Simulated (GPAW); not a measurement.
# LiF (Griceite): changed settings of a GW run in GPAW

Aim: change inputs of a GW run on LiF (Griceite) and see what moves.

Main program and level: GPAW 26.7.0; PBE and many-body steps on it, plane waves.

## (1) The structure

It takes space group Fm-3m (No. 225, cubic). Conventional cell: a = 4.028 Å, b = 4.028 Å, c = 4.028 Å, α = 90.00°, β = 90.00°, γ = 90.00°. Nearest to Li lie 6 F at 2.01 Å. F has 6 Li at 2.01 Å nearest. Farther neighbours and most contacts between anions are not listed.

Coordinates:

```cif
data_structure
_symmetry_space_group_name_H-M 'Fm-3m'
_symmetry_Int_Tables_number 225
_cell_length_a 4.0280
_cell_length_b 4.0280
_cell_length_c 4.0280
_cell_angle_alpha 90.000
_cell_angle_beta 90.000
_cell_angle_gamma 90.000
_cell_volume 65.35
loop_
_atom_site_label
_atom_site_type_symbol
_atom_site_symmetry_multiplicity
_atom_site_Wyckoff_symbol
_atom_site_fract_x
_atom_site_fract_y
_atom_site_fract_z
_atom_site_occupancy
Li1 Li 4 a 0.00000 0.00000 0.00000 1
F1 F 4 b 0.50000 0.00000 0.00000 1
```

The cell and positions come from the Crystallography Open Database and are kept as given unless a step says otherwise.

## (2) Base

This step: GPAW 26.7.0; G0W0 on PBE, plane waves, PAW.

G0W0 replaces the xc potential by the self-energy, built once from these orbitals. Only a window of levels is corrected, while the sums run over the empty bands that the input names.

run.py

```python
import json
import numpy as np
from gpaw.mpi import world
from gpaw.response.g0w0 import G0W0

gw = G0W0('full.gpw',
    filename='gw',
    kpts=[0],
    bands=(2, 6),
    ecut=75,
    nbands=24,
    integrate_gamma='WS',
    ppa=True)
gw.calculate()
res = {mode: {k: v for k, v in r.items() if k != 'sigma_eskwn'}
       for mode, r in gw.all_results.items()}

if world.rank == 0:
    with open('result.json', 'w') as f:
        json.dump(res, f, default=lambda x: x.tolist())
```

Command:

```bash
> mpirun -n 4 gpaw python run.py
```

Numbers of over 12 decimals in the logs are rounded to 6 here.

Log:

```text
Using integrator: PointIntegrator
FrequencyGridDescriptor(from 0.000+0.000j to 0.000+27.211j eV, 2 points)
Nonperiodic BCs:  [False False False]
Using integrator: PointIntegrator
FrequencyGridDescriptor(from 0.000+0.000j to 0.000+27.211j eV, 2 points)
Nonperiodic BCs:  [False False False]
  ___  _ _ _
 |   || | | |
 | | || | | |
 |__ ||_____|
 |___|

BZ k-points: Symmetries present (total): 48

  [... matrices ...]
216 k-points: 6 x 6 x 6 Monkhorst-Pack grid + [1/12,1/12,1/12]
16 k-points in the irreducible part of the Brillouin zone
       k-points in crystal coordinates                weights
   0:     0.00000000    0.00000000    0.00000000          1/216
   1:     0.16666667    0.16666667    0.00000000          6/216
   2:     0.16666667    0.16666667    0.16666667          8/216
   3:     0.33333333    0.16666667    0.16666667         12/216
   4:     0.33333333    0.33333333   -0.33333333         12/216
   5:     0.33333333    0.33333333    0.00000000          6/216
   6:     0.33333333    0.33333333    0.16666667         24/216
   7:     0.33333333    0.33333333    0.33333333          8/216
   8:     0.50000000    0.33333333   -0.33333333         24/216
   9:     0.50000000    0.33333333   -0.16666667         12/216
          ...
  15:     0.50000000    0.50000000    0.50000000          4/216

Distributing spins, k-points and bands (1 x 1 x 4) over 4 processes
Number of blocks: 1

Quasi particle states:
k-points (IBZ indices): [0]
Band range: (2, 6)
  [... matrices ...]
Computational parameters:
Plane wave cut-off: 75 eV
Number of bands: 24
Coulomb cutoff: None
Broadening: 0.1 eV

fxc modes: GW
Kernel: RPA
Using Godby-Needs plasmon-pole approximation:
  Fitting energy: i*E0, E0 = 1.000 Hartree
Summing all q:

Calculating screened Coulomb potential
No Coulomb truncation
FrequencyGridDescriptor(from 0.000+0.000j to 0.000+27.211j eV, 2 points)
Removing empty qpoint cache files...

Calculating chi0 body with:
    Ground state adapter containing:
    Number of spins: 1
    Number of kpoints: 216
    Number of irreducible kpoints: 16
    Number of completely occupied states: 4
    Number of partially occupied states: 4
    Occupied states memory: 0.35595703125 M / cpu

    Linear response parametrization:
    q_c: [1.3877787807814457e-17, 1.3877787807814457e-17, 1.3877787807814457e-17]
    Number of frequency points: 2
    Planewave cutoff: 75.0
    Number of bands: 24
    Number of planewaves: 27
    Broadening (eta): 1e-06
    comm.size: 4
    kncomm.size: 4
    blockcomm.size: 1

    Memory estimate of potentially large arrays:
        chi0_wGG: 0.022247 M / cpu
Integrating chi0 body.

Symmetries of q_c:
    Direct symmetries (Uq -> q): 48
    Indirect symmetries (TUq -> q): 0
In total 48 allowed symmetries.

  [... matrices ...]
16 groups of equivalent kpoints. 92.592593% reduction.

Integral kind: response function
Integrating chi0 head and wings.

Symmetries of q_c:
    Direct symmetries (Uq -> q): 48
    Indirect symmetries (TUq -> q): 0
In total 48 allowed symmetries.

  [... matrices ...]
16 groups of equivalent kpoints. 92.592593% reduction.

Integral kind: response function wings

Calculating chi0 body with:
    Ground state adapter containing:
    Number of spins: 1
    Number of kpoints: 216
    Number of irreducible kpoints: 16
    Number of completely occupied states: 4
    Number of partially occupied states: 4
[... the further q-points ...]

Results:
f:      Occupation numbers
eps:     KS-eigenvalues [eV]
vxc:     KS vxc [eV]
exx:     Exact exchange [eV]
sigma:   Self-energies [eV]
dsigma:  Self-energy derivatives
Z:       Renormalization factors
qp:      QP-energies [eV]

k-point 0 (0): (0.000, 0.000, 0.000)                GW
band       f     eps     vxc     exx   sigma  dsigma       Z      qp
                                                                   GW
   2   1.000  -0.676 -24.228 -31.854   4.705  -0.203   0.831  -3.105
   3   1.000  -0.676 -24.228 -31.854   4.705  -0.203   0.831  -3.105
   4   0.000   8.393 -12.400  -7.509  -2.942  -0.118   0.894  10.137
   5   0.000  23.528  -9.361  -2.968  -3.605  -0.091   0.917  26.084
```

Wall time 12 s (4 MPI ranks of Arm Neoverse V1, shared host); peak memory 0.9 GiB; 50 s of CPU time.

This step gave:

```yaml
g0w0_gap_on_the_points_computed: 13.24 eV
least_direct_g0w0_gap_on_the_computed_points: 13.24 eV
z_at_the_valence_top: 0.8315
z_at_the_conduction_bottom: 0.8945
starting_gap_on_the_mesh: 9.070 eV
k_of_the_valence_top: 0, 0, 0
k_of_the_conduction_bottom: 0, 0, 0
```

The gap on the mesh goes from 9.07 eV to 13.24 eV, a correction of +4.17 eV.

## (3) Fewer bands

run.py: that of step 2 with these lines changed.

```diff
@@ -9,4 +9,4 @@
     bands=(2, 6),
-    ecut=75,
-    nbands=24,
+    ecut=100,
+    nbands=8,
     integrate_gamma='WS',
```

Command:

```bash
> mpirun -n 4 gpaw python run.py
```

Log:

```text
Using integrator: PointIntegrator
FrequencyGridDescriptor(from 0.000+0.000j to 0.000+27.211j eV, 2 points)
Nonperiodic BCs:  [False False False]
Using integrator: PointIntegrator
FrequencyGridDescriptor(from 0.000+0.000j to 0.000+27.211j eV, 2 points)
Nonperiodic BCs:  [False False False]
  ___  _ _ _
 |   || | | |
 | | || | | |
 |__ ||_____|
 |___|

BZ k-points: Symmetries present (total): 48

  [... matrices ...]
216 k-points: 6 x 6 x 6 Monkhorst-Pack grid + [1/12,1/12,1/12]
16 k-points in the irreducible part of the Brillouin zone
       k-points in crystal coordinates                weights
   0:     0.00000000    0.00000000    0.00000000          1/216
   1:     0.16666667    0.16666667    0.00000000          6/216
   2:     0.16666667    0.16666667    0.16666667          8/216
[...]
9:     0.50000000    0.33333333   -0.16666667         12/216
          ...
  15:     0.50000000    0.50000000    0.50000000          4/216

Distributing spins, k-points and bands (1 x 1 x 4) over 4 processes
Number of blocks: 1

Quasi particle states:
k-points (IBZ indices): [0]
Band range: (2, 6)
  [... matrices ...]
Computational parameters:
Plane wave cut-off: 100 eV
Number of bands: 8
Coulomb cutoff: None
Broadening: 0.1 eV

fxc modes: GW
Kernel: RPA
Using Godby-Needs plasmon-pole approximation:
  Fitting energy: i*E0, E0 = 1.000 Hartree
Summing all q:

Calculating screened Coulomb potential
No Coulomb truncation
FrequencyGridDescriptor(from 0.000+0.000j to 0.000+27.211j eV, 2 points)
Removing empty qpoint cache files...

Calculating chi0 body with:
    Ground state adapter containing:
    Number of spins: 1
    Number of kpoints: 216
    Number of irreducible kpoints: 16
    Number of completely occupied states: 4
    Number of partially occupied states: 4
    Occupied states memory: 0.35595703125 M / cpu

    Linear response parametrization:
    q_c: [1.3877787807814457e-17, 1.3877787807814457e-17, 1.3877787807814457e-17]
    Number of frequency points: 2
    Planewave cutoff: 100.0
    Number of bands: 8
    Number of planewaves: 27
    Broadening (eta): 1e-06
    comm.size: 4
    kncomm.size: 4
    blockcomm.size: 1

    Memory estimate of potentially large arrays:
        chi0_wGG: 0.022247 M / cpu
Integrating chi0 body.

Symmetries of q_c:
    Direct symmetries (Uq -> q): 48
    Indirect symmetries (TUq -> q): 0
In total 48 allowed symmetries.

  [... matrices ...]
16 groups of equivalent kpoints. 92.592593% reduction.

Integral kind: response function
Integrating chi0 head and wings.

Symmetries of q_c:
    Direct symmetries (Uq -> q): 48
    Indirect symmetries (TUq -> q): 0
In total 48 allowed symmetries.

  [... matrices ...]
16 groups of equivalent kpoints. 92.592593% reduction.

Integral kind: response function wings

Calculating chi0 body with:
    Ground state adapter containing:
    Number of spins: 1
    Number of kpoints: 216
    Number of irreducible kpoints: 16
    Number of completely occupied states: 4
    Number of partially occupied states: 4
[... the further q-points ...]

Results:
f:      Occupation numbers
eps:     KS-eigenvalues [eV]
vxc:     KS vxc [eV]
exx:     Exact exchange [eV]
sigma:   Self-energies [eV]
dsigma:  Self-energy derivatives
Z:       Renormalization factors
qp:      QP-energies [eV]

k-point 0 (0): (0.000, 0.000, 0.000)                GW
band       f     eps     vxc     exx   sigma  dsigma       Z      qp
                                                                   GW
   2   1.000  -0.676 -24.228 -31.854   4.888  -0.220   0.820  -2.921
   3   1.000  -0.676 -24.228 -31.854   4.881  -0.220   0.820  -2.927
   4   0.000   8.393 -12.400  -7.509  -2.007  -0.113   0.898  10.985
   5   0.000  23.528  -9.361  -2.968  -2.123  -0.103   0.907  27.399
```

Run time: 8 s. Hardware: 4 MPI ranks; peak memory 0.77 GiB; 32 s of CPU time.

Numbers from this step:

- G0W0 gap on the points computed: 13.91 eV
- least direct G0W0 gap on the computed points: 13.91 eV
- Z at the valence top: 0.8199
- Z at the conduction bottom: 0.8983
- starting gap on the mesh: 9.070 eV
- k of the valence top: 0, 0, 0
- k of the conduction bottom: 0, 0, 0

## (4) Unknown kernel

This step: G0W0 with a vertex from the B3LYP kernel on PBE, plane waves, PAW.

run.py: that of step 3 with these lines changed.

```diff
@@ -10,5 +10,6 @@
     ecut=100,
-    nbands=8,
+    nbands=37,
     integrate_gamma='WS',
-    ppa=True)
+    ppa=True,
+    xc='B3LYP')
 gw.calculate()
```

Command:

```bash
> mpirun -n 4 gpaw python run.py
```

Log:

```text
Using integrator: PointIntegrator
FrequencyGridDescriptor(from 0.000+0.000j to 0.000+27.211j eV, 2 points)
Nonperiodic BCs:  [False False False]
Using integrator: PointIntegrator
FrequencyGridDescriptor(from 0.000+0.000j to 0.000+27.211j eV, 2 points)
Nonperiodic BCs:  [False False False]

--- the script ended with ---
AttributeError: 'XCFlags' object has no attribute 'xc'
```

The job ended after 13 s (4 MPI ranks; peak memory 0.53 GiB).

The run stopped with an error after 13 s.

The program's words: AttributeError: 'XCFlags' object has no attribute 'xc'

The fault put into this input: unknown kernel.

## (5) Side by side

Times are wall times on 4 MPI ranks of Arm Neoverse V1, shared host, good to a factor of about two.

```tsv
run	mesh	bands	screening cutoff (eV)	DFT gap (eV)	gap on the mesh (eV)	direct (eV)	time
base	6×6×6	24	75	9.070	13.242	13.242	12 s
fewer bands	6×6×6	8	100	9.070	13.906	13.906	8 s
```

## (6) Results

```
base         : 13.242 eV
fewer bands  : 13.906 eV
known limits : not at the basis limit
```

**Reading.** Fewer bands: +0.664 eV against base (keys changed: ecut_chi and nbands; the shift is their joint effect). Bands and cutoff are finite, so the gap is not at the basis limit. The miss can reach some tenths of an eV and take either sign; the mesh is an error of its own. These stock PAW sets were not made for GW. In the G0W0 runs levels were corrected at 1 k point alone, so a gap called «on the mesh» is the least over those, and an edge elsewhere would be missed.

[Paths, hosts, dates, memory and timing lines, banners, echoed tables and standing remarks are left out of the program output.]

[Logs are printed without paths, hosts, clocks, repeated set-up lines and the standing remarks that a program may print on its own settings, such as how far it seeks lower states.]

[Runs of the session that timed out or met a known fault of the program may be left out.]

[Hosts, paths, dates, database ids (printed as entryN), source tags and the programs' standing remarks are cut or masked in the printed files.]
